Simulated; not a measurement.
# The (100) face of bcc W (10-atom slab): surface electronic structure

Aim: the bands that angle-resolved photoemission would see on the (100) face of bcc W (10-atom slab), and the vacuum level. Spin–orbit coupling is left out of the bands unless a step names it.

What experiments report for this system:
- Band energy, Swanson peak, energy below Fermi level (Ref. 1): 0.37 eV (field emission energy spectroscopy; clean tungsten facet, earlier experiment; literature value; field emission peak position, energy given as positive below Fermi level). Quoted in “Surface States and Resonances in Field Emission from Low Index Facets of Clean Tungsten”, 2001, arxiv:cond-mat/0105500.

Method: DFT, PBE, plane-wave PAW, default files, scalar-relativistic, in the first sound run; inputs show where later runs differ.

Report form: the programs' logs are mostly left out.

### 1. Starting point

The structure is cubic, space group Im-3m (No. 229). The conventional cell has a = 3.165 Å, b = 3.165 Å, c = 3.165 Å, α = 90.00°, β = 90.00°, γ = 90.00°. Nearest to W lie 8 W at 2.74 Å.

### 2. The crystal that the slab is cut from

The crystal itself, as given and without relaxation, is the reference for what the surface changes.

input.yaml reads:

```yaml
crystal:
  lattice:
    - [-1.582345, 1.582345, 1.582345]
    - [1.582345, -1.582345, 1.582345]
    - [1.582345, 1.582345, -1.582345]
  atoms:
    - { symbol: W, position: [0.0, 0.0, 0.0] }
kpoints:
  mp_grid: { grid: [18, 18, 18] }
scf:
  occupations: { method: fermi_dirac, width: 0.05 }
  n_extra_bands: 12
hamiltonian:
  xc: pbe
  pseudopotentials: { kind: paw }
output:
  forces: true
  stress: true
  dos:
    projected: true
    de: 0.05
    e_range: [-30, 12]
    nscf_kmesh: { grid: [24, 24, 24] }
```

The run is started by

```
dft run input.yaml --threads 4 --pin off --max-ram 14336MiB --backend cpu --events-out ev --progress --plain --runs-dir out
```

Run time: 2.2 s. Hardware: 4 threads of Arm Neoverse V1, shared host; peak memory 0.31 GiB.

This step gave:

```yaml
free_energy: -10384.8158 eV
energy_at_zero_smearing: -10384.8132 eV
smearing_term_ts: 0.005196 eV
fermi_energy: 22.63 eV
symmetry_operations: 48
pressure: 5.669 GPa
zero_of_energy: Fermi level
share_of_occupied_states_in_no_projected_shell: 0.0247 of the occupied states in the window
dos_at_the_fermi_level: 0.4046 states/eV/cell
```

Recipe: projected DOS times atomic cross section and asymmetry factor (unpolarised light, 60° from the beam), occupied states only, Fermi edge at 20 K, a Lorentzian width of 0.05 eV growing by 0.08 eV per eV of binding energy, and a resolution of 0.1 eV. Curves are cut 10 eV under the photon energy, above any shell that the free atom's threshold puts out of reach, or at the lower edge of the window: 11.2 eV at 21.2 eV, 11.2 eV at 100 eV, 11.2 eV at 250 eV, 11.2 eV at 1486.7 eV and 11.2 eV at 9251.7 eV. Matrix elements of the solid and inelastic losses aren't modelled, nor non-dipole terms, which matter above 3 keV.

How the area divides among the shells (%):

```
shell  21.2 eV  100 eV  250 eV  1486.7 eV  9251.7 eV
 W 6s      0.1     2.0     9.4        2.9       11.8
 W 5d     99.7    97.8    89.9       96.8       87.3
```

At this lattice the functional leaves a pressure of 5.7 GPa, which widens the bands against the functional's own equilibrium. At the Fermi level the DOS is 0.40 states/eV a cell, and on the broadened curves W 5d holds 86 % of the total there.

### 3. Relaxing the atoms

System of this step: W. The cell holds 10 atoms: 10 W. Its edges and angles: a = 3.165 Å, b = 3.165 Å, c = 30.241 Å, α = 90.0°, β = 90.0°, γ = 90.0°. It derives from W. How the cell was made: stoichiometric; both faces alike. Regions: L1, 1 atom (1 W); L2, 1 atom (1 W); L3, 1 atom (1 W); mid, 2 atoms (2 W); rest, 5 atoms (5 W). Vacuum lies along c.

The cut or typed positions aren't at rest, and spectra shift with geometry, so the relaxation comes first. 4 atoms are held to stand for the bulk.

input.yaml reads:

```yaml
crystal:
  lattice:
    - [3.16469, 0.0, 0.0]
    - [0.0, 3.16469, 0.0]
    - [0.0, 0.0, 30.241105]
  atoms:
    - { symbol: W, position: [1.0, 1.0, 0.735459402] }
    - { symbol: W, position: [0.5, 0.5, 0.68313509] }
    - { symbol: W, position: [1.0, 1.0, 0.630810779] }
    - { symbol: W, position: [0.5, 0.5, 0.578486467] }
    - { symbol: W, position: [1.0, 1.0, 0.526162156] }
    - { symbol: W, position: [0.5, 0.5, 0.473837844] }
    - { symbol: W, position: [1.0, 1.0, 0.421513533] }
    - { symbol: W, position: [0.5, 0.5, 0.369189221] }
    - { symbol: W, position: [1.0, 1.0, 0.31686491] }
    - { symbol: W, position: [0.5, 0.5, 0.264540598] }
kpoints:
  mp_grid: { grid: [10, 10, 1] }
scf:
  occupations: { method: fermi_dirac, width: 0.05 }
  n_extra_bands: 10
hamiltonian:
  xc: pbe
  pseudopotentials: { kind: paw }
output:
  forces: true
  write_potential: true
  volumetric_format: []
relax:
  f_tol: 0.03
  max_steps: 45
  constraints: [{ sites: [3, 4, 5, 6] }]
```

Run time: 34 s. Hardware: 4 threads; peak memory 1 GiB; 2.2 min of CPU time.

Step by step:

```
step  energy less that of the first step (eV)  largest force component (eV/Å)
   1                                   0.0000                          1.6496
   2                                   0.3405                          2.7703
   3                                  -0.2667                          0.0481
   4                                  -0.2669                          0.0253
```

Relaxation step 2 was tried and not accepted.

Forces are held to the 16 operations that the run works with; a distortion that breaks them can't arise in this run.

The atoms that moved most (Å):

```
atom     dx     dy      dz  length
 W10  0.000  0.000   0.107   0.107
  W1  0.000  0.000  -0.107   0.107
  W2  0.000  0.000   0.054   0.054
  W9  0.000  0.000  -0.054   0.054
  W3  0.000  0.000   0.007   0.007
  W8  0.000  0.000  -0.007   0.007
```

Numbers from this step:

```
free energy               : -103843.2059 eV
energy at zero smearing   : -103843.1747 eV
smearing term TS          : 0.06234 eV
Fermi energy              : 9.871 eV
symmetry operations       : 16
work function, upper face : 4.151 eV
work function, lower face : 4.151 eV
```

The relaxation ends 27 meV an atom lower, with a largest force component of 0.025 eV/Å on the free atoms.

### 4. Layer-resolved bands, DOS and potential

This is the main run. States are solved along the surface zone's path and weighed by where they lie along the normal, since photoemission sees the top layers.

input.yaml reads:

```yaml
crystal:
  lattice:
    - [3.16469, 0.0, 0.0]
    - [0.0, 3.16469, 0.0]
    - [0.0, 0.0, 30.241105]
  atoms:
    - { symbol: W, position: [1.0, 1.0, 0.7319124239] }
    - { symbol: W, position: [0.5, 0.5, 0.6849078347] }
    - { symbol: W, position: [1.0, 1.0, 0.6310362077] }
    - { symbol: W, position: [0.5, 0.5, 0.578486467] }
    - { symbol: W, position: [1.0, 1.0, 0.526162156] }
    - { symbol: W, position: [0.5, 0.5, 0.473837844] }
    - { symbol: W, position: [1.0, 1.0, 0.421513533] }
    - { symbol: W, position: [0.5, 0.5, 0.3689637923] }
    - { symbol: W, position: [1.0, 1.0, 0.3150921653] }
    - { symbol: W, position: [0.5, 0.5, 0.2680875761] }
kpoints:
  mp_grid: { grid: [12, 12, 1] }
scf:
  occupations: { method: fermi_dirac, width: 0.05 }
  n_extra_bands: 11
hamiltonian:
  xc: pbe
  pseudopotentials: { kind: paw }
output:
  forces: true
  write_potential: true
  volumetric_format: []
  dos:
    projected: true
    de: 0.05
    e_range: [-30, 12]
    method: { smearing: { sigma: 0.15, scheme: gaussian } }
  eigenstates:
    kpoints:
      - [0.5, 0.5, 0.0]
      - [0.475, 0.475, 0.0]
      - [0.45, 0.45, 0.0]
      - [0.425, 0.425, 0.0]
      - [0.4, 0.4, 0.0]
      - [0.375, 0.375, 0.0]
      # [... 40 more points ...]
      - [0.5, 0.42857143, 0.0]
      - [0.5, 0.46428571, 0.0]
    e_range: [-8.0, 4.0]
    unfold:
      supercell_matrix: [[1, 0, 0], [0, 1, 0], [0, 0, 1]]
      layers:
        axis: 3
        edges: [0.135817, 0.342028, 0.426059, 0.573941, 0.657971, 0.864182]
```

It took 33 s on 4 threads; peak memory 1.3 GiB.

Numbers from this step:

```
free energy                                    : -103843.2065 eV
energy at zero smearing                        : -103843.1775 eV
smearing term TS                               : 0.05795 eV
Fermi energy                                   : 9.887 eV
share of occupied states in no projected shell : 0.0221 of the occupied states in the window
DOS at the Fermi level                         : 6.988 states/eV/cell
work function, upper face                      : 4.128 eV
work function, lower face                      : 4.128 eV
```

A(k,E), total over k along the path and E. Zero: Fermi level.

Ten even steps from '_' (0.1 eV⁻¹) to '@' (15.6 eV⁻¹), each cell a mean:
```
__..::........--====--::::::--==++++--::::::::::::::::....__
____::..........::::::------------::::::::::::::..::....____
..____::..____..::--==------==++======--::::::..::____..__..
....____::--::::::--========--....::::--::::--==......__....
__....____..::::--==++**####++--....::--====--::==::__....__
::::..________....::::==**==--::------::::::--::....__..::::
__..::..____......::==##**##++==::--==--::::::..::..--::..__
::::::--::::::::==++++......==++**++==--::--::--::--==::::::
::--======----==++==........::--==----====::..::========--::
======++##****++--..__________..------::--======----::----==
====++**##@@**--..__________......::----====++++++****++====
%%%%##**====**--......________....__..----::----======####%%
----::::::::====--::..______............______....::--------
....::------::==--::::------::......::::::::::::::..--......
::::..::::--::::------::::::::--====::....______::==::::::::
__..............::--::::::::------::....::::--==**--::::..__
::::..::..____..__..--======--::........::----==::::::..::::
::::....__....__..______..________....--------..______::::::
__________....____..__________......::--....________________
______________________......______....______________________
______________..__________________..________________________
____________________..______..____..________________________
```
Columns: k along the path (Å⁻¹) from 0 to 3.39; rows upwards: E (eV) from -7.7 to 1.40.

A(k,E), top over k along the path and E. Zero: Fermi level.

Ten even steps from '_' (0.01 eV⁻¹) to '@' (3.49 eV⁻¹), each cell a mean:
```
__::++..::::::::::----::::..::--==++::::------::....----::__
____++--..::::::....::----------==::::::::::::....==::::____
______++--....::------------==++--::::::..::::::==....::____
______..++**++========++++++==::....::::::..--++::::--______
________..::--==**##%%@@@@@@##==::..::----------++--________
....__________..::::::==**==--==++==--::--::::::..::____....
__....______........----::--==--::====--::::........::::..__
::::::::::::::::::----______::==++++--------::::..::--::::::
--==++**==------==--..______..::------====--::..::----====--
****++++****====--..____________::::--::--======--::::--++**
======++**##++--..____________......::::----==++********++==
========----++--..____________....__..........::::------====
........::----====--....__..........__________..::--::::::..
......::::::..::--::========--::....----========--::::......
::::............::--::......::--====::....______..::....::::
____....__..____....::::::::::::............::----::....____
..........________....::::::............::::::::..______....
________________..__________________..::::::..______________
__________________..__________..........____________________
______________________......______..________________________
__________________..________________________________________
____________________..______..______________________________
```
Columns: k along the path (Å⁻¹) from 0 to 3.39; rows upwards: E (eV) from -7.7 to 1.40.

A(k,E), middle over k along the path and E. Zero: Fermi level.

Values in eV⁻¹, 12 rows by 16 columns, each cell a mean:
```
0.10 0.31 0.46 0.48 1.70 1.30 1.12 1.25 1.86 1.47 1.14 0.94 1.09 0.92 0.14 0.10
0.85 0.12 0.15 0.23 0.66 1.58 1.23 1.49 1.72 1.88 1.57 1.22 0.88 0.14 0.09 0.85
0.69 0.55 0.17 0.24 0.42 1.19 1.89 1.52 0.85 0.70 1.34 1.66 0.99 0.34 0.57 0.69
0.54 0.97 0.26 0.36 0.75 2.06 3.29 2.73 1.52 1.66 1.43 1.03 1.21 0.90 1.05 0.54
0.95 1.16 1.62 1.53 2.67 1.72 0.62 1.16 2.19 1.94 1.77 1.32 1.44 2.36 1.62 1.00
1.51 2.35 3.66 3.21 1.31 0.42 0.23 0.31 0.91 1.64 1.16 1.88 1.89 1.85 1.66 1.44
3.68 2.85 1.77 1.99 1.01 0.46 0.30 0.36 0.48 0.46 1.37 1.23 1.54 1.72 2.82 3.71
0.87 1.20 1.68 1.46 1.56 1.14 0.86 0.88 0.74 1.09 0.63 0.23 0.28 0.91 1.33 0.86
0.44 0.66 0.96 0.85 1.18 1.63 1.29 1.51 1.85 1.00 0.75 1.54 2.21 2.31 0.60 0.44
1.16 0.99 0.49 0.43 0.42 0.55 1.21 0.90 0.44 0.78 1.73 1.70 1.19 0.49 1.12 1.16
0.14 0.10 0.32 0.47 0.36 0.34 0.37 0.37 0.38 0.72 0.65 0.26 0.10 0.06 0.08 0.14
0.03 0.03 0.04 0.35 0.36 0.35 0.19 0.30 0.36 0.52 0.06 0.04 0.03 0.03 0.03 0.03
```
Columns: k along the path (Å⁻¹) from 0 to 3.39; rows upwards: E (eV) from -7.7 to 1.40.

Peaks of A(k,E) at the labelled points: for each region the eleven nearest the zero at most, each over 6 % of that point's highest, and the highest may be left out; weight and spread sum the levels within three half widths or 0.3 eV, so near peaks share levels. Peaks of the spectral function, the first 40 of 80 rows:

```
point  weight on  E (eV)  A (1/eV)  weight near the peak  rms spread of levels (eV)
    M      total   -3.52     21.39                     8                      0.061
    M      total   -3.06     8.602                     2                          0
    M      total   -2.64     13.85                     4                      0.006
    M      total    -2.2     7.465                     2                          0
    M      total    -1.6     6.898                     2                          0
    M      total   -0.74     6.683                     2                          0
    M      total     0.2     6.543                     2                          0
    M        top   -4.48     1.586                 0.477                          0
    M        top   -3.48      2.22                 0.831                       0.06
    M        top   -3.04     1.808                 0.435                          0
    M        top   -2.64     4.131                 1.224                      0.006
    M        top    -2.2     2.316                 0.639                          0
    M        top    -1.6     1.792                 0.522                          0
    M        top   -0.74     1.206                 0.357                          0
    M        top     0.2     0.617                 0.176                          0
    M     middle   -4.48     1.945                 0.564                          0
    M     middle   -3.52     9.213                 3.203                       0.05
    M     middle   -3.06     2.491                 0.587                          0
    M     middle   -2.64     2.085                 0.551                      0.005
    M     middle    -2.2     1.476                  0.39                          0
    M     middle    -1.6     1.784                 0.522                          0
    M     middle   -0.74     1.431                  0.42                          0
    M     middle     0.2     3.166                 0.989                          0
    Γ      total   -4.16     7.284                     3                       0.07
    Γ      total   -3.16      3.46                     1                          0
    Γ      total   -1.96     3.744                     1                          0
    Γ      total   -1.18     16.58                     7                      0.076
    Γ      total   -0.72     12.36                     5                       0.12
    Γ      total   -0.32     12.98                     6                      0.131
    Γ      total    0.18     10.81                     3                      0.004
    Γ      total     0.6     4.592                     1                          0
    Γ      total    1.04     9.751                     3                       0.02
    Γ        top   -4.16     2.188                 1.003                      0.076
    Γ        top   -3.16     0.548                 0.152                          0
    Γ        top   -1.96      0.53                 0.139                          0
    Γ        top   -1.04     1.978                 0.839                      0.134
    Γ        top   -0.72     3.072                 1.297                      0.125
    Γ        top   -0.28      4.86                 1.923                      0.077
    Γ        top    0.18     2.796                 0.754                      0.004
    Γ        top     0.6     1.238                  0.28                          0
```

The DOS has structure finer than the step of the table below, so its rows give means over 0.5 eV, whole bins alone (the curve runs from -11.2 to 1.12 eV). Peaks (eV: height): total -4.58: 10.6, -3.17: 16.1, -2.17: 14.3, -0.28: 9.93; W 5d -4.58: 8.78, -3.17: 15.6, -2.17: 12.8, -0.38: 8.63; W 6s -5.88: 2.40, -5.38: 2.15, -4.58: 1.59, -1.88: 1.33; W 6p* -1.77: 0.713, -1.07: 0.630, -0.28: 0.663, 0.23: 0.562.

* holds the states left over by the projection beside any projected weight of its own. DOS against E, zero at the Fermi level; means over each step; values in states/eV/cell:

```
E (eV)   total     W 5d    W 6s    W 6p*
 -10.0       0        0  1.2e-5        0
  -9.5  0.0525   7.9e-5  0.0520   3.5e-4
  -9.0   0.259  0.00118   0.255  0.00288
  -8.5   0.543  0.00747   0.526  0.00985
  -8.0   0.750   0.0271   0.704   0.0191
  -7.5    1.02   0.0729   0.913   0.0293
  -7.0    1.25    0.164    1.05   0.0402
  -6.5    1.92    0.467    1.40   0.0574
  -6.0    4.55     2.48    1.98   0.0884
  -5.5    6.24     4.24    1.89    0.108
  -5.0    7.58     5.91    1.55    0.129
  -4.5    9.68     8.03    1.48    0.178
  -4.0    7.89     6.68    1.04    0.163
  -3.5    8.81     8.32   0.310    0.182
  -3.0    14.7     14.1   0.229    0.314
  -2.5    12.5     11.5   0.575    0.371
  -2.0    13.9     12.1    1.13    0.609
  -1.5    10.2     8.84   0.877    0.527
  -1.0    5.85     4.74   0.591    0.517
  -0.5    8.26     7.28   0.525    0.457
   0.0    7.81     6.75   0.515    0.545
   0.5    6.00     5.17   0.434    0.387
```

This run's widths, added to any smearing of the DOS itself: Gaussian 0.15 eV, Lorentzian 0.05 eV plus 0.05 an eV of depth. The intensity by binding energy, zero at the Fermi level; values in % of the maximum within 13 eV:

```
binding energy (eV)  21.2 eV  40.8 eV  900 eV  1486.7 eV  5414.7 eV
                 -1    0.984     1.05   0.987      0.984       1.01
                  0     28.0     34.0    27.3       27.0       27.2
                  1     39.5     42.9    39.5       39.4       40.4
                  2     88.6     89.4    89.5       89.5       91.1
                  3     98.9     99.6    98.7       98.6       98.6
                  4     52.4     54.9    53.0       52.9       54.4
                  5     42.2     40.2    44.3       44.4       47.1
                  6     18.0     16.5    20.3       20.5       23.8
                  7     2.99     2.86    4.28       4.33       6.29
                  8     1.07     1.04    1.89       1.92       3.18
                  9    0.520    0.510   0.867      0.881       1.42
                 10    0.326    0.320   0.389      0.391      0.488
                 11    0.232    0.229   0.259      0.261      0.302
```

(Part 1 of 3 ends here.)

[Logs are printed without paths, hosts, clocks, repeated set-up lines and the standing remarks that a program may print on its own settings, such as how far it seeks lower states.]

[Hosts, paths, dates, database ids (printed as entryN), source tags and the programs' standing remarks are cut or masked in the printed files.]

[Maps of the electrostatic potential energy from the program leave out the sawtooth potential of an applied field or a dipole correction, so their vacuum need not be flat; work functions include it.]
